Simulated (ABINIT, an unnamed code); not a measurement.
# How the form of the self-energy moves the gap of MgH2O2 (C2), part 2 of 2

How much does the gap of MgH2O2 (C2) depend on the approximation to the self-energy?

ABINIT 10.8.3; LDA and many-body steps on it, plane waves. Known limits of the many-body steps: not at the basis limit; coarse k mesh.

So far. Step 6 (G0W0, Engel-Farid plasmon pole): Against G0W0 in ABINIT (4×4×2 mesh, 63 bands, screening to 141.5 eV, Godby-Needs plasmon pole), the gap moves by +0.043 eV. Step 7 (One-shot COHSEX): Against G0W0 in ABINIT (4×4×2 mesh, 63 bands, screening to 141.5 eV, Godby-Needs plasmon pole), the gap moves by +1.685 eV.

## 8. One-shot Hartree-Fock

This step: one-shot Hartree-Fock on LDA, plane waves, norm-conserving pseudopotentials.

Input file run.abi:

```
acell 3*1.0 Angstrom
rprim 
  2.757685000000 -1.585117000000 0.000000000000
  2.757685000000 1.585117000000 0.000000000000
  -0.421957000000 0.000000000000 4.872083000000
ntypat 3
znucl 12 1 8
natom 5
typat 1 2 2 3 3
xred 
  0.969525000000 0.030475000000 -0.000000000000
  0.192992000000 0.412424000000 0.592471000000
  0.587576000000 0.807008000000 0.407529000000
  0.283862000000 0.341340000000 0.784642000000
  0.658660000000 0.716138000000 0.215358000000
pp_dirpath "pseudos"
pseudos "Mg.upf, H.upf, O.upf"
ecut 38
ngkpt 4 4 2
nshiftk 1
shiftk 0 0 0
kptopt 1
chksymbreak 0
istwfk *1
occopt 1
irdwfk 1
optdriver 4
nband 16
gwcalctyp 5
ecutsigx 38
symsigma 1
nkptgw 1
kptgw 
  0.0000000000 0.0000000000 0.0000000000
bdgw 
  11 14
ixc_sigma 40
fftgw 31
indata_prefix "in"
outdata_prefix "out"
tmpdata_prefix "tmp"
```

Started as:

```sh
OMP_NUM_THREADS=1 mpirun -n 4 abinit run.abi > log
```

Log:

```text
.Version 10.8.3 of ABINIT. v10.8.2 released Aug 2026.

 Symmetries : space group C2 (#  5); Bravais mC (1-face-center monocl.)
[... echo of the input left out ...]
== DATASET  1 ==================================================================
-   mpi_nproc: 4, omp_nthreads: 1 (-1 if OMP is not activated)

--- !DatasetInfo
iteration_state: {dtset: 1, }
dimensions: {natom: 5, nkpt: 14, mband: 16, nsppol: 1, nspinor: 1, nspden: 1, mpw: 3246, }
cutoff_energies: {ecut:  38.0, pawecutdg:  -1.0, }
[...]
12   0.279 -19.664 -25.588   0.000   1.000   0.000 -25.588  -5.924  -5.645
       13   4.247 -11.595  -6.750   0.000   1.000   0.000  -6.750   4.845   9.092
       14   8.714  -9.711  -4.378   0.000   1.000   0.000  -4.378   5.333  14.047

== END DATASET(S) ==============================================================
================================================================================

 -outvars: echo values of variables after computation  --------
           etotal      0.0000000000E+00
            nband          16
             nkpt          14
          spgroup           5
 [... the other variables as echoed above ...]

 Calculation completed.
```

Numbers from this step:

```
quasiparticle gap on the points computed              : 14.74 eV
starting gap on the mesh                              : 3.968 eV
k of the valence top                                  : 0, 0, 0
k of the conduction bottom                            : 0, 0, 0
least direct quasiparticle gap on the computed points : 14.74 eV
```

Against G0W0 in ABINIT (4×4×2 mesh, 63 bands, screening to 141.5 eV, Godby-Needs plasmon pole), the gap moves by +7.856 eV.

## 9. Screening, 4×4×2 mesh, 63 bands, screening to 141.5 eV

This step: RPA screening on LDA, plane waves, norm-conserving pseudopotentials.

run.abi, as its differences from that of step 8:

```diff
@@ -26,14 +26,14 @@
 irdwfk 1
-optdriver 4
-nband 16
-gwcalctyp 5
-ecutsigx 38
-symsigma 1
-nkptgw 1
-kptgw 
-  0.0000000000 0.0000000000 0.0000000000
-bdgw 
-  11 14
-ixc_sigma 40
-fftgw 31
+optdriver 3
+nband 63
+ecuteps 5.2
+inclvkb 2
+awtr 1
+symchi 1
+gwcalctyp 2
+nfreqre 16
+freqremax 40 eV
+nfreqim 8
+spmeth 1
+nomegasf 120
 indata_prefix "in"
```

Log:

```text
.Version 10.8.3 of ABINIT. v10.8.2 released Aug 2026.

 Symmetries : space group C2 (#  5); Bravais mC (1-face-center monocl.)
[... echo of the input left out ...]
== DATASET  1 ==================================================================
-   mpi_nproc: 4, omp_nthreads: 1 (-1 if OMP is not activated)

--- !DatasetInfo
iteration_state: {dtset: 1, }
dimensions: {natom: 5, nkpt: 14, mband: 63, nsppol: 1, nspinor: 1, nspden: 1, mpw: 3246, }
cutoff_energies: {ecut:  38.0, pawecutdg:  -1.0, }
electrons: {nelect:   2.40000000E+01, charge:   0.00000000E+00, occopt:   1.00000000E+00, tsmear:   1.00000000E-02, }

 SCREENING: Calculation of the susceptibility and dielectric matrices

 Based on a program developped by R.W. Godby, V. Olevano, G. Onida, and L. Reining.
 Incorporated in ABINIT by V. Olevano, G.-M. Rignanese, and M. Torrent.
.Using double precision arithmetic ; gwpc =  8

[... cell and pseudopotentials left out ...]
--------------------------------------------------------------------------------

 ==== K-mesh for the wavefunctions ====
 Number of points in the irreducible wedge :    14
[... list of points left out ...]
 Together with  2 symmetry operations and time-reversal symmetry
 yields    32 points in the full Brillouin Zone.

 ==== Q-mesh for the screening function ====
 Number of points in the irreducible wedge :    14
[... list of points left out ...]
 Together with  2 symmetry operations and time-reversal symmetry
 yields    32 points in the full Brillouin Zone.

 setmesh: FFT mesh size selected  =    24x   24x   36
          total number of points  =        20736

 vcoul_init : cutoff-mode = AUXILIARY_FUNCTION
 q-points for optical limit:   1
     1)      0.000010    0.000020    0.000030

- screening: taking advantage of time-reversal symmetry
- Maximum band index for partially occupied states nbvw = 12
- Remaining bands to be divided among processors   nbcw = 51
- Number of bands treated by each node ~12

 Number of electrons calculated from density =   24.0000; Expected =   24.0000
 average of density, n =  0.083496
 r_s =    1.4193
 omega_plasma =   27.8732 [eV]

 calculating chi0 at frequencies [eV] :
  1    0.000000E+00    0.000000E+00
  2    2.666667E+00    0.000000E+00
  3    5.333333E+00    0.000000E+00
[...]
23    0.000000E+00    7.098831E+01
 24    0.000000E+00    9.995232E+01

--------------------------------------------------------------------------------
  q-point number  1        q = ( 0.000000, 0.000000, 0.000000) [r.l.u.]
--------------------------------------------------------------------------------
[... chi0 elements left out ...]
  [... further frequencies ...]

 No. of calculated frequencies >  15, stop printing
 For q-point:  0.000010 0.000020 0.000030
  dielectric constant =   2.6077
  dielectric constant without local fields =   2.8277

  Average fulfillment of the sum rule on Im[epsilon] for q-point    1 :     48.24  [%]
[... wings left out ...]
  q-point number  2        q = ( 0.250000, 0.000000, 0.000000) [r.l.u.]
--------------------------------------------------------------------------------
[... chi0 elements left out ...]
  [... further frequencies ...]

 No. of calculated frequencies >  15, stop printing
  Average fulfillment of the sum rule on Im[epsilon] for q-point    2 :     57.49  [%]

 [... 12 further q-points ...]
```

This step gave:

| Item | Value |
| --- | --- |
| ε∞ with local fields, on this mesh, along the program's q direction | 2.608 |
| the same without local fields | 2.828 |
| plasma frequency | 27.87 eV |
| plane waves in the screening matrix | 157 |

## 10. G0W0, contour deformation

This step: G0W0 on LDA, plane waves, norm-conserving pseudopotentials.

run.abi, as its differences from that of step 9:

```diff
@@ -26,14 +26,14 @@
 irdwfk 1
-optdriver 3
+optdriver 4
 nband 63
+gwcalctyp 2
+ecutsigx 38
+symsigma 1
+nkptgw 1
+kptgw 
+  0.0000000000 0.0000000000 0.0000000000
+bdgw 
+  11 14
 ecuteps 5.2
-inclvkb 2
-awtr 1
-symchi 1
-gwcalctyp 2
-nfreqre 16
-freqremax 40 eV
-nfreqim 8
-spmeth 1
-nomegasf 120
+irdscr 1
 indata_prefix "in"
```

Log:

```text
.Version 10.8.3 of ABINIT. v10.8.2 released Aug 2026.

 Symmetries : space group C2 (#  5); Bravais mC (1-face-center monocl.)
[... echo of the input left out ...]
== DATASET  1 ==================================================================
-   mpi_nproc: 4, omp_nthreads: 1 (-1 if OMP is not activated)

--- !DatasetInfo
iteration_state: {dtset: 1, }
dimensions: {natom: 5, nkpt: 14, mband: 63, nsppol: 1, nspinor: 1, nspden: 1, mpw: 3246, }
cutoff_energies: {ecut:  38.0, pawecutdg:  -1.0, }
[...]
12   0.279 -19.664 -25.588   4.271   0.782  -0.279 -20.956  -1.292  -1.013
[...]
14   8.714  -9.711  -4.378  -3.316   0.852  -0.173  -7.991   1.720  10.434
       14   0.000   0.000   0.000  -0.000   0.000   0.000  -0.000  -0.000  -0.000

== END DATASET(S) ==============================================================
================================================================================

 -outvars: echo values of variables after computation  --------
           etotal      0.0000000000E+00
            nband          63
             nkpt          14
          spgroup           5
 [... the other variables as echoed above ...]

 Calculation completed.
```

This step gave:

```
G0W0 gap on the points computed              : 6.853 eV
starting gap on the mesh                     : 3.968 eV
k of the valence top                         : 0, 0, 0
k of the conduction bottom                   : 0, 0, 0
least direct G0W0 gap on the computed points : 6.853 eV
```

Against G0W0 in ABINIT (4×4×2 mesh, 63 bands, screening to 141.5 eV, Godby-Needs plasmon pole), the gap moves by −0.028 eV.

## 11. The runs together

```
                                     run   mesh  bands  screening cutoff (eV)  DFT gap (eV)  gap on the mesh (eV)  direct (eV)  ε∞ used
          G0W0, Godby-Needs plasmon pole  4×4×2     63                  141.5         3.968                 6.881        6.881     2.60
G0W0, von der Linden-Horsch plasmon pole  4×4×2     63                  141.5         3.968                 7.026        7.026     2.60
          G0W0, Engel-Farid plasmon pole  4×4×2     63                  141.5         3.968                 6.924        6.924     2.60
                         one-shot COHSEX  4×4×2     63                  141.5         3.968                 8.566        8.566     2.60
                   one-shot Hartree-Fock  4×4×2      -                      -         3.968                14.737       14.737        -
               G0W0, contour deformation  4×4×2     63                  141.5         3.968                 6.853        6.853     2.61
```

## 12. Results

```yaml
g0w0_godby_needs_plasmon_pole: 6.881 eV
g0w0_von_der_linden_horsch_plasmon_pole: 7.026 eV
g0w0_engel_farid_plasmon_pole: 6.924 eV
one_shot_cohsex: 8.566 eV
one_shot_hartree_fock: 14.737 eV
g0w0_contour_deformation: 6.853 eV
known_limits: not at the basis limit; coarse k mesh
```

In words: G0W0, von der Linden-Horsch plasmon pole: +0.145 eV against G0W0, Godby-Needs plasmon pole. G0W0, Engel-Farid plasmon pole: +0.043 eV against G0W0, Godby-Needs plasmon pole. One-shot COHSEX: +1.685 eV against G0W0, Godby-Needs plasmon pole. One-shot Hartree-Fock: +7.856 eV against G0W0, Godby-Needs plasmon pole. G0W0, contour deformation: −0.028 eV against G0W0, Godby-Needs plasmon pole. Bare exchange alone opens the gap to 14.74 eV; against G0W0, correlation takes back 7.86 eV. Static COHSEX lies above G0W0: it lacks the factor Z and overstates the Coulomb hole of the filled states. Bands and cutoff are finite, so the gap is not at the basis limit. The miss can reach some tenths of an eV and take either sign; the mesh is an error of its own. In the G0W0 runs levels were corrected at 1 k point alone, so a gap called «on the mesh» is the least over those, and an edge elsewhere would be missed. The 4×4×2 mesh is coarse for this cell, which bears on the long-range parts of exchange and screening.

[Paths, hosts, dates, memory and timing lines, banners, echoed tables and standing remarks are left out of the program output.]

[Logs are printed without paths, hosts, clocks, repeated set-up lines and the standing remarks that a program may print on its own settings, such as how far it seeks lower states.]

[Runs of the session that timed out or met a known fault of the program may be left out.]

[Hosts, paths, dates, database ids (printed as entryN), source tags and the programs' standing remarks are cut or masked in the printed files.]

[G0W0 gaps are taken among the corrected bands and points alone; a level outside them can change the order at an edge.]

[Where the unnamed code stands beside ABINIT at settings called matched, ABINIT's density can come from a denser mesh and the files from another edition; pairs whose starting gaps differed by over 0.03 eV were left out, so agreement reads better than it is.]
